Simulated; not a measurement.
# Al2O3 (R-3c): H_i (bond centre, by O), q = 0

One charge state (0) of a hydrogen interstitial in Al2O3 (R-3c), run in a cell of 80 host atoms with 1 H put in.

Program: an electronic-structure code. Level of theory: plane-wave PAW DFT, PBEsol; relaxation and single points of a defect supercell. Results are calculated unless marked as measured.

## 1. The starting structure

The cell holds 81 atoms: 32 Al, 48 O and 1 H. Cell: a = 10.278 Å, b = 10.278 Å, c = 10.278 Å, α = 55.3°, β = 55.3°, γ = 55.3°. It derives from Al2O3 (space group R-3c). Nearest the centre at fractional (0.526, 0.352, 0.449): H81 at 0.00 Å, Al2 at 0.93 Å, O49 at 0.93 Å, O18 at 2.13 Å, O47 at 2.19 Å, O26 at 2.24 Å, Al53 at 2.24 Å, O20 at 2.24 Å.

The host's dielectric constants go in as inputs: (3.29, 3.29, 3.26) for the electrons alone, (9.66, 9.66, 11.75) with the ions, from a response run on this crystal (DFPT, PBEsol) at that run's own cell.

The cell's shortest repeat is 9.5 Å.

The total moment is held at 1 μB.

## 2. Geometry, PBEsol

Each atom starts 0.05 Å or so off its site in a random direction. Forces are taken at one point at (¼, ¼, ¼). The electron count is odd, so at least one spin is unpaired; this run locks the moment at 1 μB.

File q0_M1.relax/input.yaml:

```yaml
crystal:
  lattice:
    - [4.77330533, 2.75586912, 8.67524507]
    - [-4.77330533, 2.75586912, 8.67524507]
    - [0.0, -5.51173823, 8.67524507]
  atoms:
    - { symbol: Al, position: [0.3239766, 0.3239766, 0.3239766] }
    - { symbol: Al, position: [0.4260234, 0.4260234, 0.4260234] }
    - { symbol: Al, position: [0.0739766, 0.0739766, 0.0739766] }
    - { symbol: Al, position: [0.1760234, 0.1760234, 0.1760234] }
    - { symbol: O, position: [0.22208415, 0.02791585, 0.375] }
    - { symbol: O, position: [0.47208415, 0.125, 0.27791585] }
    - { symbol: O, position: [0.02791585, 0.375, 0.22208415] }
    - { symbol: O, position: [0.375, 0.22208415, 0.02791585] }
    - { symbol: O, position: [0.125, 0.27791585, 0.47208415] }
    - { symbol: O, position: [0.27791585, 0.47208415, 0.125] }
    - { symbol: Al, position: [0.3239766, 0.3239766, 0.8239766] }
    - { symbol: Al, position: [0.4260234, 0.4260234, 0.9260234] }
    - { symbol: Al, position: [0.0739766, 0.0739766, 0.5739766] }
    - { symbol: Al, position: [0.1760234, 0.1760234, 0.6760234] }
    - { symbol: O, position: [0.22208415, 0.02791585, 0.875] }
    - { symbol: O, position: [0.47208415, 0.125, 0.77791585] }
    - { symbol: O, position: [0.02791585, 0.375, 0.72208415] }
    - { symbol: O, position: [0.375, 0.22208415, 0.52791585] }
    - { symbol: O, position: [0.125, 0.27791585, 0.97208415] }
    - { symbol: O, position: [0.27791585, 0.47208415, 0.625] }
    - { symbol: Al, position: [0.3239766, 0.8239766, 0.3239766] }
    - { symbol: Al, position: [0.4260234, 0.9260234, 0.4260234] }
    - { symbol: Al, position: [0.0739766, 0.5739766, 0.0739766] }
    - { symbol: Al, position: [0.1760234, 0.6760234, 0.1760234] }
    - { symbol: O, position: [0.22208415, 0.52791585, 0.375] }
    - { symbol: O, position: [0.47208415, 0.625, 0.27791585] }
    - { symbol: O, position: [0.02791585, 0.875, 0.22208415] }
    - { symbol: O, position: [0.375, 0.72208415, 0.02791585] }
    - { symbol: O, position: [0.125, 0.77791585, 0.47208415] }
    - { symbol: O, position: [0.27791585, 0.97208415, 0.125] }
    - { symbol: Al, position: [0.3239766, 0.8239766, 0.8239766] }
    - { symbol: Al, position: [0.4260234, 0.9260234, 0.9260234] }
    - { symbol: Al, position: [0.0739766, 0.5739766, 0.5739766] }
    - { symbol: Al, position: [0.1760234, 0.6760234, 0.6760234] }
    - { symbol: O, position: [0.22208415, 0.52791585, 0.875] }
    - { symbol: O, position: [0.47208415, 0.625, 0.77791585] }
    - { symbol: O, position: [0.02791585, 0.875, 0.72208415] }
    - { symbol: O, position: [0.375, 0.72208415, 0.52791585] }
    - { symbol: O, position: [0.125, 0.77791585, 0.97208415] }
    - { symbol: O, position: [0.27791585, 0.97208415, 0.625] }
    - { symbol: Al, position: [0.8239766, 0.3239766, 0.3239766] }
    - { symbol: Al, position: [0.9260234, 0.4260234, 0.4260234] }
    - { symbol: Al, position: [0.5739766, 0.0739766, 0.0739766] }
    - { symbol: Al, position: [0.6760234, 0.1760234, 0.1760234] }
    - { symbol: O, position: [0.72208415, 0.02791585, 0.375] }
    - { symbol: O, position: [0.97208415, 0.125, 0.27791585] }
    - { symbol: O, position: [0.52791585, 0.375, 0.22208415] }
    - { symbol: O, position: [0.875, 0.22208415, 0.02791585] }
    - { symbol: O, position: [0.625, 0.27791585, 0.47208415] }
    - { symbol: O, position: [0.77791585, 0.47208415, 0.125] }
    - { symbol: Al, position: [0.8239766, 0.3239766, 0.8239766] }
    - { symbol: Al, position: [0.9260234, 0.4260234, 0.9260234] }
    - { symbol: Al, position: [0.5739766, 0.0739766, 0.5739766] }
    - { symbol: Al, position: [0.6760234, 0.1760234, 0.6760234] }
    - { symbol: O, position: [0.72208415, 0.02791585, 0.875] }
    - { symbol: O, position: [0.97208415, 0.125, 0.77791585] }
    - { symbol: O, position: [0.52791585, 0.375, 0.72208415] }
    - { symbol: O, position: [0.875, 0.22208415, 0.52791585] }
    - { symbol: O, position: [0.625, 0.27791585, 0.97208415] }
    - { symbol: O, position: [0.77791585, 0.47208415, 0.625] }
    - { symbol: Al, position: [0.8239766, 0.8239766, 0.3239766] }
    - { symbol: Al, position: [0.9260234, 0.9260234, 0.4260234] }
    - { symbol: Al, position: [0.5739766, 0.5739766, 0.0739766] }
    - { symbol: Al, position: [0.6760234, 0.6760234, 0.1760234] }
    - { symbol: O, position: [0.72208415, 0.52791585, 0.375] }
    - { symbol: O, position: [0.97208415, 0.625, 0.27791585] }
    - { symbol: O, position: [0.52791585, 0.875, 0.22208415] }
    - { symbol: O, position: [0.875, 0.72208415, 0.02791585] }
    - { symbol: O, position: [0.625, 0.77791585, 0.47208415] }
    - { symbol: O, position: [0.77791585, 0.97208415, 0.125] }
    - { symbol: Al, position: [0.8239766, 0.8239766, 0.8239766] }
    - { symbol: Al, position: [0.9260234, 0.9260234, 0.9260234] }
    - { symbol: Al, position: [0.5739766, 0.5739766, 0.5739766] }
    - { symbol: Al, position: [0.6760234, 0.6760234, 0.6760234] }
    - { symbol: O, position: [0.72208415, 0.52791585, 0.875] }
    - { symbol: O, position: [0.97208415, 0.625, 0.77791585] }
    - { symbol: O, position: [0.52791585, 0.875, 0.72208415] }
    - { symbol: O, position: [0.875, 0.72208415, 0.52791585] }
    - { symbol: O, position: [0.625, 0.77791585, 0.97208415] }
    - { symbol: O, position: [0.77791585, 0.97208415, 0.625] }
    - { symbol: H, position: [0.525524, 0.35206, 0.448988] }
  host:
    repeats: [2, 2, 2]
    atoms:
      - { symbol: Al, position: [0.6479532, 0.6479532, 0.6479532] }
      - { symbol: Al, position: [0.8520468, 0.8520468, 0.8520468] }
      # ... 8 more atoms of the perfect host
basis:
  ecutwfc: 420
  xc_grid: 2
hamiltonian:
  xc: pbesol
  pseudopotentials: { kind: paw, paw: { folder: soft_1 }, xc_functional: pbe }
kpoints:
  mp_grid: { grid: [1, 1, 1], shift: [0.25, 0.25, 0.25] }
magnetization:
  spin_polarized: true
  initial_magnetization: 1
  spin_locking: { lock_magnetization: hard }
scf:
  occupations: { method: fixed }
  max_iter: 80
output:
  forces: true
  charged_corrections:
    epsilon: [3.29, 3.29, 3.26]
    static_epsilon: [9.66, 9.66, 11.75]
    defect_position: [0.525524, 0.35206, 0.448988]
relax:
  f_tol: 0.02
  max_steps: 80
  random_displacement: { amplitude: 0.05, seed: 3670 }
checkpoint:
  write: "../q0_M1.relax.run"
  compress: false
  write_wavefunctions: true
  write_every: 100000
```

Started as:

```bash
$ dft run input.yaml --threads 4 --pin off --max-ram 7536MiB --backend cpu --events-out ev --progress --plain --runs-dir out
```

Numbers of over 12 decimals in the logs are rounded to 6 here.

Log:

```text
[... repeated set-up lines and file paths are left out, and long positions are rounded to six places ...]
Engine: dft, x86_64-unknown-linux-gnu
Pseudopotentials: kind: paw
Pseudopotential: Al, paw, valence charge 3, recommended cutoff 420 eV (normal), soft_1/Al.paw
Pseudopotential: O, paw, valence charge 6, recommended cutoff 420 eV (normal), soft_1/O.paw
Pseudopotential: H, paw, valence charge 1, recommended cutoff 420 eV (normal), soft_1/H.paw
Functional definition: PBEsol
  exchange = pbesol_x
  correlation = pbesol_c
Crystal: 81 atoms, lattice volume = 684.717 Å³
Basis set: ecut = 420 eV, 13355 PW (Γ), exchange–correlation on 144×144×144 points (8 copies of the dense FFT grid, shifted against one another)
Bands: 274, of which v1, the nominal top of the filled ones, is band 193 counted from 1 (192 counted from 0)
Symmetry: 1 space group operations
k-points: 1
Non-local potential: Al, projectors of the file, l = 0: 2, l = 1: 2, l = 2: 1
Non-local potential: O, projectors of the file, l = 0: 2, l = 1: 2, l = 2: 1
Non-local potential: H, projectors of the file, l = 0: 2, l = 1: 1
PAW form: soft (Blöchl's): semilocal exchange-correlation on the pseudo side does not see the compensation charge
PAW frozen core: Al, regenerated for the run's functional, and the local potential with it (the file was generated under x = pbe(κ = 0.804, μ = 0.219515), c = pbe(β = 0.066725))
PAW frozen core: O, regenerated for the run's functional, and the local potential with it (the file was generated under x = pbe(κ = 0.804, μ = 0.219515), c = pbe(β = 0.066725))
PAW one-centre angular grid: Al, 110 points (default); XC on 64 Gauss nodes
PAW one-centre angular grid: O, 110 points (default); XC on 64 Gauss nodes
PAW one-centre angular grid: H, 110 points (default); XC on 64 Gauss nodes
Initial density: superposition of atomic densities (chi_scale 0.1, normalization cell, long waves kept (reshape's long-wave potential 0.06 eV rms))
Starting moments: Σ|m| = 1 μB on 81 of 81 sites
Initial wavefunctions: pseudopotential atomic-orbital guess
Functional: x = pbesol(κ = 0.804, μ = 0.123457), c = pbesol(β = 0.046)
SCF iter   1: F=—  HF=-43855.099733 eV  |F-HF|=—  |Δ(HF+E_count)|=         —  Δρ=6.00e-2 (↑5.97e-2 ↓6.00e-2)  dr2=9.22e1  dr2_m=1.23e-1  M=1.000 μB ∫|m|=1.002 μB  β_m=0.30  ethr=3.10e-3  ⟨swp⟩=6.0  Hψ=1763  notcnv=0  defer=158
preconditioner: auto → Resta (q_TF=auto, 2.479 Å⁻¹)  ε∞=3.3  [insulator: Δε(μ)=0.919 eV  Ē_g=18.315 eV  n_scr=174 (ndim 8)  ℏωp=27.8 eV  f_vac=0.000  ε∞_Penn≈3.3]
spin=Collinear: Resta preconditioning applied to the charge; magnetization (m = ρ↑ − ρ↓) channel mixes plain (no charge-response kernel on spin).
SCF iter   2: F=—  HF=-43835.213607 eV  |F-HF|=—  |Δ(HF+E_count)|=    1.99e1  Δρ=2.94e-2 (↑2.93e-2 ↓2.94e-2)  dr2=2.31e1  dr2_m=6.04e-2  M=1.000 μB ∫|m|=1.006 μB  β_m=0.43  ethr=3.10e-3  ⟨swp⟩=2.5  Hψ=932  notcnv=0  defer=158
SCF iter   3: F=—  HF=-43828.976591 eV  |F-HF|=—  |Δ(HF+E_count)|=    6.24e0  Δρ=1.25e-2 (↑1.23e-2 ↓1.25e-2)  dr2=2.09e0  dr2_m=2.87e-3  M=1.000 μB ∫|m|=1.018 μB  β_m=0.69  ethr=3.10e-3  ⟨swp⟩=2.5  Hψ=788  notcnv=0  defer=158
SCF iter   4: F=—  HF=-43828.574458 eV  |F-HF|=—  |Δ(HF+E_count)|=   4.02e-1  Δρ=3.18e-3 (↑3.18e-3 ↓1.34e-3)  dr2=1.38e-1  dr2_m=9.87e-3  M=1.000 μB ∫|m|=1.034 μB  β_m=0.59  ethr=5.42e-4  ⟨swp⟩=2.0  Hψ=578  notcnv=0  defer=158
SCF iter   5: F=—  HF=-43828.558305 eV  |F-HF|=—  |Δ(HF+E_count)|=   1.62e-2  Δρ=7.00e-4 (↑7.00e-4 ↓6.43e-4)  dr2=7.41e-3  dr2_m=5.98e-5  M=1.000 μB ∫|m|=1.034 μB  β_m=0.67  ethr=3.59e-5  ⟨swp⟩=3.5  Hψ=794  notcnv=0  defer=159
SCF iter   6: F=—  HF=-43828.561831 eV  |F-HF|=—  |Δ(HF+E_count)|=   3.53e-3  Δρ=2.83e-4 (↑2.83e-4 ↓2.42e-4)  dr2=1.32e-3  dr2_m=2.08e-5  M=1.000 μB ∫|m|=1.035 μB  β_m=0.82  ethr=1.92e-6  ⟨swp⟩=3.0  Hψ=947  notcnv=0  defer=159
SCF iter   7: F=—  HF=-43828.562575 eV  |F-HF|=—  |Δ(HF+E_count)|=   7.43e-4  Δρ=1.17e-4 (↑1.17e-4 ↓1.12e-4)  dr2=2.52e-4  dr2_m=3.94e-7  M=1.000 μB ∫|m|=1.035 μB  β_m=0.74  ethr=3.43e-7  ⟨swp⟩=2.0  Hψ=789  notcnv=0  defer=159
SCF iter   8: F=—  HF=-43828.562582 eV  |F-HF|=—  |Δ(HF+E_count)|=   7.08e-6  Δρ=3.07e-5 (↑3.07e-5 ↓3.01e-5)  dr2=2.16e-5  dr2_m=1.09e-7  M=1.000 μB ∫|m|=1.035 μB  β_m=0.75  ethr=6.55e-8  ⟨swp⟩=2.0  Hψ=785  notcnv=0  defer=159
SCF iter   9: F=-43828.562585 eV  HF=-43828.562585 eV  |F-HF|=2.30e-7  |Δ(HF+E_count)|=   3.04e-6  Δρ=8.73e-6 (↑8.64e-6 ↓8.73e-6)  dr2=1.84e-6  dr2_m=3.45e-9  M=1.000 μB ∫|m|=1.035 μB  ethr=2.60e-9  ⟨swp⟩=4.0  Hψ=1473  notcnv=0
SCF 1 converged in 9 iterations: F = -43828.562585 eV  dr2 = 1.84e-6
  greatest PAW one-centre occupation: 0.896 electrons in one spin orbital (limit 2), on the O atom at site 48 (counted from 0), in its partial waves of l = 0
relax step   1: F+E_penalty+E_count = -43828.56258465 eV  Δ(F+E_penalty+E_count) = +0.000e0 eV  max|allowed force component| = 3.902e1 eV/Å  Δτ_max = 0.0000 Å  (9 SCF iters, dr2 threshold 1.00e-5 eV, accepted)
[... the SCF cycles and remarks between the steps are left out from here to the last step ...]
relax step   2: F+E_penalty+E_count = -43836.06416622 eV  Δ(F+E_penalty+E_count) = -7.502e0 eV  max|allowed force component| = 1.791e1 eV/Å  Δτ_max = 0.1076 Å  (5 SCF iters, dr2 threshold 1.00e-4 eV, accepted)
relax step   3: F+E_penalty+E_count = -43840.66873521 eV  Δ(F+E_penalty+E_count) = -4.605e0 eV  max|allowed force component| = 4.906e0 eV/Å  Δτ_max = 0.1896 Å  (6 SCF iters, dr2 threshold 1.00e-4 eV, accepted)
relax step   4: F+E_penalty+E_count = -43841.61090878 eV  Δ(F+E_penalty+E_count) = -9.422e-1 eV  max|allowed force component| = 1.026e0 eV/Å  Δτ_max = 0.1648 Å  (5 SCF iters, dr2 threshold 1.00e-4 eV, accepted)
relax step   5: F+E_penalty+E_count = -43841.83292385 eV  Δ(F+E_penalty+E_count) = -2.220e-1 eV  max|allowed force component| = 6.545e-1 eV/Å  Δτ_max = 0.2000 Å  (5 SCF iters, dr2 threshold 6.58e-5 eV, accepted)
relax step   6: F+E_penalty+E_count = -43841.97016674 eV  Δ(F+E_penalty+E_count) = -1.372e-1 eV  max|allowed force component| = 8.779e-1 eV/Å  Δτ_max = 0.2000 Å  (5 SCF iters, dr2 threshold 2.68e-5 eV, accepted)
relax step   7: F+E_penalty+E_count = -43842.15038695 eV  Δ(F+E_penalty+E_count) = -1.802e-1 eV  max|allowed force component| = 7.111e-1 eV/Å  Δτ_max = 0.1951 Å  (5 SCF iters, dr2 threshold 1.00e-4 eV, accepted)
relax step   8: F+E_penalty+E_count = -43842.33563870 eV  Δ(F+E_penalty+E_count) = -1.853e-1 eV  max|allowed force component| = 8.162e-1 eV/Å  Δτ_max = 0.1953 Å  (5 SCF iters, dr2 threshold 1.00e-4 eV, accepted)
relax step   9: F+E_penalty+E_count = -43842.47977323 eV  Δ(F+E_penalty+E_count) = -1.441e-1 eV  max|allowed force component| = 1.025e0 eV/Å  Δτ_max = 0.1957 Å  (5 SCF iters, dr2 threshold 1.00e-4 eV, accepted)
relax step  10: F+E_penalty+E_count = -43842.76020679 eV  Δ(F+E_penalty+E_count) = -2.804e-1 eV  max|allowed force component| = 8.271e-1 eV/Å  Δτ_max = 0.1969 Å  (5 SCF iters, dr2 threshold 1.00e-4 eV, accepted)
relax step  11: F+E_penalty+E_count = -43843.00388508 eV  Δ(F+E_penalty+E_count) = -2.437e-1 eV  max|allowed force component| = 2.950e-1 eV/Å  Δτ_max = 0.1951 Å  (5 SCF iters, dr2 threshold 1.00e-4 eV, accepted)
relax step  12: F+E_penalty+E_count = -43843.08069028 eV  Δ(F+E_penalty+E_count) = -7.681e-2 eV  max|allowed force component| = 2.205e-2 eV/Å  Δτ_max = 0.1861 Å  (6 SCF iters, dr2 threshold 1.11e-5 eV, accepted)
SCF iter   1: F=—  HF=-43843.080519 eV  |F-HF|=—  |Δ(HF+E_count)|=         —  Δρ=1.84e-4 (↑1.84e-4 ↓1.26e-4)  dr2=2.55e-4  dr2_m=9.11e-5  M=1.000 μB ∫|m|=1.060 μB  β_m=0.30  ethr=3.65e-7  ⟨swp⟩=4.5  Hψ=1072  notcnv=0  defer=159
SCF iter   2: F=—  HF=-43843.080576 eV  |F-HF|=—  |Δ(HF+E_count)|=   5.68e-5  Δρ=1.34e-4 (↑1.34e-4 ↓8.67e-5)  dr2=1.27e-4  dr2_m=4.81e-5  M=1.000 μB ∫|m|=1.060 μB  β_m=0.65  ethr=6.63e-8  ⟨swp⟩=2.0  Hψ=706  notcnv=0  defer=159
SCF iter   3: F=—  HF=-43843.080638 eV  |F-HF|=—  |Δ(HF+E_count)|=   6.22e-5  Δρ=1.68e-5 (↑1.68e-5 ↓1.64e-5)  dr2=4.32e-6  dr2_m=1.95e-7  M=1.000 μB ∫|m|=1.060 μB  β_m=0.61  ethr=3.30e-8  ⟨swp⟩=2.5  Hψ=724  notcnv=0  defer=155
SCF iter   4: F=—  HF=-43843.081104 eV  |F-HF|=—  |Δ(HF+E_count)|=   4.66e-4  Δρ=5.38e-6 (↑5.38e-6 ↓4.64e-6)  dr2=4.70e-7  dr2_m=1.27e-8  M=1.000 μB ∫|m|=1.060 μB  β_m=0.77  ethr=1.12e-9  ⟨swp⟩=2.0  Hψ=759  notcnv=0  defer=154
SCF iter   5: F=-43843.081104 eV  HF=-43843.081104 eV  |F-HF|=1.56e-8  |Δ(HF+E_count)|=   6.01e-8  Δρ=1.27e-6 (↑1.13e-6 ↓1.27e-6)  dr2=3.07e-8  dr2_m=6.20e-10  M=1.000 μB ∫|m|=1.060 μB  ethr=2.60e-11  ⟨swp⟩=3.0  Hψ=1326  notcnv=0
SCF 13 converged in 5 iterations: F = -43843.081104 eV  dr2 = 3.07e-8
relax step  13: F+E_penalty+E_count = -43843.08110399 eV  Δ(F+E_penalty+E_count) = -4.137e-4 eV  max|allowed force component| = 1.609e-2 eV/Å  Δτ_max = 0.0077 Å  (5 SCF iters, accepted)
NSCF: frozen V_eff on 1 k-points
the band table was solved once a step of the walk had ended and its energy, with any forces and stress, was formed, with the checks that follow a solve (2742 applications of the Hamiltonian). They found nothing against the state; [...]
SCF converged after 5 iterations
Magnetization: 1.0000 μB (193.0000 up, 192.0000 down)
Absolute magnetization: 1.0607 μB (∫|ρ↑−ρ↓|, with the PAW one-centre terms)
Spin contamination: 0.0017 ħ² per cell (⟨S²⟩ above its minimum at these occupations)
Per-site moments (μB) at R_I (Å): [(4.296277536375484e-6, 0.767684), (0.00240289, 0.778940), (7.563231153657895e-5, 0.767439), [... 78 left out ...]
Free energy (F): -43843.081104 eV
Harris-Foulkes:  -43843.081104 eV  (|F-HF|=1.56e-8)
Internal energy: -43843.081104 eV  (E = F + TS)
E sigma→0 (E₀):  -43843.081104 eV
Fermi energy:    10.164813 (↑ 10.164813, ↓ 7.493429) eV
--- Per-component energies (eV) ---
  E_band       = 468.778735
  E_kinetic    = 9109.727407
  E_local      = -15655.366222  (includes V_loc(G=0)·N_el)
  E_nonlocal   = 2827.921652
  E_hartree    = 5920.258205
  E_xc         = -4689.888887
  E_vxc        = -5427.434535  (∫ρ·V_xc dr)
  E_paw        = -22179.601819  (= ΣΔE_a)
  E_vpaw       = -2226.623362  (= ΣTr[D̂ρ^β])
  E_aug_tail   = 0.037197  (compensation charges beyond the density's cutoff)
  E_ewald      = -19178.474906
  E_core_change = 2.306270  (= ΣΔE_core)
  E_smearing   = -0.000000  (= −TS)
  E_closure    = -0.000000  (closes the sum)
  Σ components = -43843.081104   (vs F -43843.081104, Δ=0.00e0)
--- Forces (eV/Å), atoms counted from 1 ---
  atom   1  Al    -0.00074224     0.00004253     0.00037925
  atom   2  Al    -0.00139717    -0.00030453    -0.01608945
  [... 15 atoms left out ...]
  atom  18  O      0.00099394     0.00051142    -0.00043850
  [... 1 atom left out ...]
  atom  20  O     -0.00134795    -0.00236969    -0.00134905
  [... 5 atoms left out ...]
  atom  26  O      0.00130807     0.00345381    -0.00166244
  [... 14 atoms left out ...]
  atom  41  Al     0.00217485     0.00100211    -0.00026392
  [... 5 atoms left out ...]
  atom  47  O      0.00040784     0.00049572     0.00022943
  [... 1 atom left out ...]
  atom  49  O      0.00159011    -0.00066951     0.00102786
  [... 3 atoms left out ...]
  atom  53  Al    -0.00008512     0.00022240    -0.00007326
  atom  54  Al     0.00169467    -0.00156191     0.00030369
  [... 26 atoms left out ...]
  atom  81  H     -0.00038829     0.00053683    -0.00098981
  max |Σ_I F_I| component: 5.45e-5 eV/Å
--- Band table (eV) ---
  k-point 0 ↑: bands = ["-11.5396", "-11.0173", "-10.5532", "-10.5532", [... 266 left out ...] "20.6010", "20.6011", "20.6911", "20.6912"]
  k-point 0 ↓: bands = ["-11.5274", "-11.0055", "-10.5408", "-10.5408", [... 266 left out ...] "20.6084", "20.6294", "20.6982", "20.6983"]
--- Relaxed structure (13 steps of the walk, 13 accepted, 0 SCFs on fresh bases) ---
  F+E_penalty+E_count = -43843.08110399 eV   max|allowed force component| = 1.609e-2 eV/Å
  atoms:
    - { symbol: Al, position: [0.324920, 0.322384, 0.322842] }
    - { symbol: Al, position: [0.426919, 0.424374, 0.424832] }
    [... 15 atoms left out ...]
    - { symbol: O, position: [0.375983, 0.220356, 0.526655] }
    [... 1 atom left out ...]
    - { symbol: O, position: [0.273404, 0.468263, 0.627920] }
    [... 5 atoms left out ...]
    - { symbol: O, position: [0.470785, 0.627472, 0.271329] }
    [... 14 atoms left out ...]
    - { symbol: Al, position: [0.826590, 0.321813, 0.321619] }
    [... 5 atoms left out ...]
    - { symbol: O, position: [0.528723, 0.373461, 0.220804] }
    [... 1 atom left out ...]
    - { symbol: O, position: [0.630021, 0.270837, 0.468699] }
    [... 3 atoms left out ...]
    - { symbol: Al, position: [0.575137, 0.071163, 0.572419] }
    - { symbol: Al, position: [0.677847, 0.172416, 0.675109] }
    [... 26 atoms left out ...]
    - { symbol: H, position: [0.500805, 0.498171, 0.498746] }
```

Wall time 89 s (4 threads of Intel Xeon 6975P-C (Granite Rapids), shared host); peak memory 2.3 GiB; 5.5 min of CPU time.

[end of part 1 of 2]

[Logs are printed without paths, hosts, clocks, repeated set-up lines and the standing remarks that a program may print on its own settings, such as how far it seeks lower states.]

[Hosts, paths, dates, database ids (printed as entryN), source tags and the programs' standing remarks are cut or masked in the printed files.]

[A defect's name tells the site on which it was built; relaxed atoms can leave that site.]

[For some hosts the program warned that the k-mesh of the response run may be too coarse for force constants and the static dielectric constant; such warnings are not shown here.]
